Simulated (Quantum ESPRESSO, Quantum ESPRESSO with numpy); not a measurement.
# BN: band edges against volume, part 3 of 3

How do the gap and the masses of BN follow its volume? The cell was relaxed beforehand at this level; its volume lies 1.5 % under that of the starting entry.

Quantum ESPRESSO 7.5; DFT PBEsol, scalar-relativistic, plane waves, GBRV ultrasoft pseudopotentials.

So far, gap (eV): step 4 (band edges, V/V0 = 1) 4.29; step 10 (cell volume -4.0 %) 4.33; step 12 (cell volume +4.0 %) 4.25; step 14 (cell volume -6.0 %) 4.35; step 16 (cell volume +6.0 %) 4.23.

### Step 18. Band edges, V/V0 = 0.91

bands.in reads:

```
&CONTROL
  verbosity = 'high'
  calculation = 'bands'
  prefix      = 'x'
  outdir      = './tmp'
  pseudo_dir  = './pseudo'
/
&SYSTEM
  nbnd = 12
  ibrav       = 0
  nat         = 2
  ntyp        = 2
  ecutwfc     = 45.0
  ecutrho     = 270.0
  occupations = 'smearing'
  smearing    = 'gaussian'
  degauss     = 0.001
/
&ELECTRONS
  diago_full_acc = .true.
  diago_thr_init = 1.0d-9
  conv_thr         = 1.0d-10
  mixing_beta      = 0.7
  electron_maxstep = 100
/
ATOMIC_SPECIES
 B      10.8100  B.upf
 N      14.0070  N.upf
CELL_PARAMETERS angstrom
     0.000000000    1.747860498    1.747860498
     1.747860498    0.000000000    1.747860498
     1.747860498    1.747860498    0.000000000
ATOMIC_POSITIONS crystal
 B      0.000000000   0.000000000   0.000000000
 N      0.250000000   0.250000000   0.250000000
K_POINTS crystal
 106
   0.000000000  0.500000000  0.500000000 1
   0.000000000  0.511127226  0.511127226 1
   0.011127226  0.500000000  0.511127226 1
   0.011127226  0.511127226  0.500000000 1
   0.007868137  0.507868137  0.515736273 1
  -0.007868137  0.507868137  0.500000000 1
   0.007868137  0.515736273  0.507868137 1
  -0.007868137  0.500000000  0.507868137 1
      [... 98 more points cut here ...]
```

Started as:

```
OMP_NUM_THREADS=1 mpirun -n 3 pw.x -nk 3 -in bands.in > bands.out
```

What it wrote:

```text
[banner, memory and clock lines left out]
Program PWSCF v.7.5

     Atomic positions and unit cell read from directory:
     ./tmp/x.save/

     Message from routine setup:
     using ibrav=0 with symmetry is DISCOURAGED, use correct ibrav instead

     G-vector sticks info

     bravais-lattice index     =            0
     lattice parameter (alat)  =       4.6711  a.u.
     unit-cell volume          =      72.0687 (a.u.)^3
     number of atoms/cell      =            2
     number of atomic types    =            2
     number of electrons       =         8.00
[...]
35.2563  42.2331  48.1439  48.1439

          k = 0.7071 0.0157-0.0000 (   362 PWs)   bands (ev):

    -2.3419   3.1604   7.3420   7.3451  17.2209  22.4716  32.2948  32.3076
    35.2553  42.2156  48.0810  48.1220

          k = 0.7071 0.0000 0.0157 (   362 PWs)   bands (ev):

    -2.3419   3.1604   7.3420   7.3451  17.2209  22.4716  32.2948  32.3076
    35.2553  42.2156  48.0810  48.1220

     [... levels at further points cut ...]
          k = 0.0068-0.0068-0.0068 (   339 PWs)   bands (ev):

    -8.6250  12.8009  12.8124  12.8124  22.0637  22.0637  22.0648  24.7876
    39.2365  41.5540  41.5540  42.2138

     XML data file, pseudopotentials, collected wavefunctions
```

Run time: 4 s. Hardware: 3 MPI ranks of Intel Xeon at 2.80GHz (Skylake/Cascade Lake), shared host; peak memory 0.16 GiB.

Principal masses from central differences at 0.008 and 0.03 1/Å; none where several bands meet, where no mass tensor could be fitted or where the gap at the point is too small for a parabola; 0.04 and 0.08 1/Å away from Γ, extrapolated to zero step, since the plane-wave count jumps with k. Band extrema:

```tsv
band	point	k1	k2	k3	valleys in the zone	degeneracy	E - E_VBM (eV)	direct gap there (eV)	m1 (m_e)	m2 (m_e)	m3 (m_e)	DOS mass of one valley (m_e)	conductivity mass (m_e)	non-parabolicity (1/eV)
conduction	X	0	0.5	0.5	3	1	4.385	9.847	0.289	0.289	0.855	0.415	0.371	-
valence	Γ	0	0	0	1	3	0	9.244	-	-	-	-	-	-
```

The gap is 4.385 eV, +93 meV against the first member of the series.

### Step 19. Cell, V/V0 = 0.88

The cell differs from the one that the last finished run ended in (a 2.472 → 2.444 Å, b 2.472 → 2.444 Å, c 2.472 → 2.444 Å).

scf.in reads:

```
&CONTROL
  calculation = 'scf'
  prefix      = 'x'
  outdir      = './tmp'
  pseudo_dir  = './pseudo'
  tprnfor     = .true.
  tstress     = .true.
/
&SYSTEM
  ibrav       = 0
  nat         = 2
  ntyp        = 2
  ecutwfc     = 45.0
  ecutrho     = 270.0
  occupations = 'smearing'
  smearing    = 'gaussian'
  degauss     = 0.001
/
&ELECTRONS
  conv_thr         = 1.0d-10
  mixing_beta      = 0.7
  electron_maxstep = 100
/
ATOMIC_SPECIES
 B      10.8100  B.upf
 N      14.0070  N.upf
CELL_PARAMETERS angstrom
     0.000000000    1.728438218    1.728438218
     1.728438218    0.000000000    1.728438218
     1.728438218    1.728438218    0.000000000
ATOMIC_POSITIONS crystal
 B      0.000000000   0.000000000   0.000000000
 N      0.250000000   0.250000000   0.250000000
K_POINTS automatic
 8 8 8 0 0 0
```

Started as:

```
OMP_NUM_THREADS=1 mpirun -n 3 pw.x -nk 3 -in scf.in > scf.out
```

What it wrote:

```text
[banner, memory and clock lines left out]
Program PWSCF v.7.5

     Message from routine setup:
     using ibrav=0 with symmetry is DISCOURAGED, use correct ibrav instead

     G-vector sticks info

     bravais-lattice index     =            0
     lattice parameter (alat)  =       4.6192  a.u.
     unit-cell volume          =      69.6928 (a.u.)^3
     number of atoms/cell      =            2
     number of atomic types    =            2
[...]
Total force =     0.000000     Total SCF correction =     0.000000

     Computing stress (Cartesian axis) and pressure

          total   stress  (Ry/bohr**3)                   (kbar)     P=      621.43
   0.00422440  -0.00000000   0.00000000          621.43       -0.00        0.00
  -0.00000000   0.00422440   0.00000000           -0.00      621.43        0.00
   0.00000000   0.00000000   0.00422440            0.00        0.00      621.43

     XML data file, charge density, pseudopotentials, collected wavefunctions
[key lines of the parts left out:]
!    total energy              =     -26.62982235 Ry
the Fermi energy is    15.1395 ev
convergence has been achieved in   7 iterations
```

Run time: 3 s. Hardware: 3 MPI ranks; peak memory 0.16 GiB; 6.7 s of CPU time.

The pressure is 62.14 GPa.

The run ends at a pressure of 62.14 GPa.

### Step 20. Band edges, V/V0 = 0.88

bands.in reads:

```
&CONTROL
  verbosity = 'high'
  calculation = 'bands'
  prefix      = 'x'
  outdir      = './tmp'
  pseudo_dir  = './pseudo'
/
&SYSTEM
  nbnd = 12
  ibrav       = 0
  nat         = 2
  ntyp        = 2
  ecutwfc     = 45.0
  ecutrho     = 270.0
  occupations = 'smearing'
  smearing    = 'gaussian'
  degauss     = 0.001
/
&ELECTRONS
  diago_full_acc = .true.
  diago_thr_init = 1.0d-9
  conv_thr         = 1.0d-10
  mixing_beta      = 0.7
  electron_maxstep = 100
/
ATOMIC_SPECIES
 B      10.8100  B.upf
 N      14.0070  N.upf
CELL_PARAMETERS angstrom
     0.000000000    1.728438218    1.728438218
     1.728438218    0.000000000    1.728438218
     1.728438218    1.728438218    0.000000000
ATOMIC_POSITIONS crystal
 B      0.000000000   0.000000000   0.000000000
 N      0.250000000   0.250000000   0.250000000
K_POINTS crystal
 106
   0.000000000  0.500000000  0.500000000 1
   0.000000000  0.511003579  0.511003579 1
   0.011003579  0.500000000  0.511003579 1
   0.011003579  0.511003579  0.500000000 1
   0.007780706  0.507780706  0.515561411 1
  -0.007780706  0.507780706  0.500000000 1
   0.007780706  0.515561411  0.507780706 1
  -0.007780706  0.500000000  0.507780706 1
      [... 98 more points cut here ...]
```

Started as:

```
OMP_NUM_THREADS=1 mpirun -n 3 pw.x -nk 3 -in bands.in > bands.out
```

What it wrote:

```text
[banner, memory and clock lines left out]
Program PWSCF v.7.5

     Atomic positions and unit cell read from directory:
     ./tmp/x.save/

     Message from routine setup:
     using ibrav=0 with symmetry is DISCOURAGED, use correct ibrav instead

     G-vector sticks info

     bravais-lattice index     =            0
     lattice parameter (alat)  =       4.6192  a.u.
     unit-cell volume          =      69.6928 (a.u.)^3
     number of atoms/cell      =            2
     number of atomic types    =            2
     number of electrons       =         8.00
[...]
36.4960  43.6205  49.3831  49.3831

          k = 0.7071 0.0156-0.0000 (   342 PWs)   bands (ev):

    -1.9474   3.5105   7.7519   7.7552  17.8463  23.2475  33.4431  33.4560
    36.4946  43.6019  49.3194  49.3613

          k = 0.7071 0.0000 0.0156 (   342 PWs)   bands (ev):

    -1.9474   3.5105   7.7519   7.7552  17.8463  23.2475  33.4431  33.4560
    36.4946  43.6019  49.3194  49.3613

     [... levels at further points cut ...]
          k = 0.0067-0.0067-0.0067 (   339 PWs)   bands (ev):

    -8.4498  13.3950  13.4065  13.4065  22.8162  22.8162  22.8177  25.9602
    40.4878  42.5817  42.5817  43.2571

     XML data file, pseudopotentials, collected wavefunctions
```

Run time: 3.8 s. Hardware: 3 MPI ranks; peak memory 0.16 GiB; 9.2 s of CPU time.

Principal masses from central differences at 0.008 and 0.03 1/Å; none where several bands meet, where no mass tensor could be fitted or where the gap at the point is too small for a parabola; 0.04 and 0.08 1/Å away from Γ, extrapolated to zero step, since the plane-wave count jumps with k. Band extrema:

```tsv
band	point	k1	k2	k3	valleys in the zone	degeneracy	E - E_VBM (eV)	direct gap there (eV)	m1 (m_e)	m2 (m_e)	m3 (m_e)	DOS mass of one valley (m_e)	conductivity mass (m_e)	non-parabolicity (1/eV)
conduction	X	0	0.5	0.5	3	1	4.416	10.06	0.287	0.287	0.846	0.412	0.368	-
valence	Γ	0	0	0	1	3	0	9.402	-	-	-	-	-	-
```

The gap is 4.416 eV, +124 meV against the first member of the series.

### Step 21. The series

This step: DFT PBEsol, scalar-relativistic, plane waves, GBRV ultrasoft pseudopotentials (Quantum ESPRESSO with numpy post-processing).

Volume imposed; symmetry fixes shape and sites; hole masses are thermal values and scatter by a few per cent. Series, by row:

```tsv
V/V0	strain of the first free axis	strain of the second free axis	pressure (GPa)	volume (Å³/atom)	gap (eV)	VBM	CBM	electron conductivity mass (m_e)	hole conductivity mass (m_e)
0.88	-	-	62.14	5.164	4.416	Γ	X	0.368	0.648
0.91	-	-	43.17	5.34	4.385	Γ	X	0.371	0.648
0.94	-	-	26.71	5.516	4.353	Γ	X	0.373	0.649
0.96	-	-	16.97	5.633	4.333	Γ	X	0.375	0.649
0.98	-	-	8.1	5.75	4.312	Γ	X	0.376	0.651
1	-	-	0.02	5.868	4.291	Γ	X	0.379	0.657
1.02	-	-	-7.34	5.985	4.27	Γ	X	0.38	0.664
1.04	-	-	-14.04	6.103	4.249	Γ	X	0.382	0.67
1.06	-	-	-20.15	6.22	4.228	Γ	X	0.384	0.675
```

### Step 22. Results

```json
{
 "V/V0 = 0.88": "gap 4.416 eV, electron conductivity mass 0.368 mₑ, pressure 62.1 GPa",
 "V/V0 = 0.91": "gap 4.385 eV, electron conductivity mass 0.371 mₑ, pressure 43.2 GPa",
 "V/V0 = 0.94": "gap 4.353 eV, electron conductivity mass 0.373 mₑ, pressure 26.7 GPa",
 "V/V0 = 0.96": "gap 4.333 eV, electron conductivity mass 0.375 mₑ, pressure 17.0 GPa",
 "V/V0 = 0.98": "gap 4.312 eV, electron conductivity mass 0.376 mₑ, pressure 8.1 GPa",
 "V/V0 = 1": "gap 4.291 eV, electron conductivity mass 0.379 mₑ, pressure 0.0 GPa",
 "V/V0 = 1.02": "gap 4.270 eV, electron conductivity mass 0.38 mₑ, pressure -7.3 GPa",
 "V/V0 = 1.04": "gap 4.249 eV, electron conductivity mass 0.382 mₑ, pressure -14.0 GPa",
 "V/V0 = 1.06": "gap 4.228 eV, electron conductivity mass 0.384 mₑ, pressure -20.1 GPa"
}
```

In words: A parabola through the 5 volumes nearest rest with the conduction minimum at X gives dE_g/dlnV = -1.04 eV at V/V0 = 1, and the pressures give a bulk modulus of 386 GPa there, so the gap moves by 3 meV/GPa. The structure type is kept, and no dislocations or phase changes relieve the strain. Masses in the series are curvatures where the edge is a single band and thermal averages where it is degenerate or crowded, so they are not all alike in kind. Semilocal functionals usually give gaps that are too small, and light masses that are too light along with them. Without spin–orbit coupling the valence top is threefold; the coupling would split off one band and change the heavy-hole masses.

[Launcher and loader lines and one remark on files are left out of these logs.]

[Logs are printed without paths, hosts, clocks, repeated set-up lines and the standing remarks that a program may print on its own settings, such as how far it seeks lower states.]

[Hosts, paths, dates, database ids (printed as entryN), source tags and the programs' standing remarks are cut or masked in the printed files.]
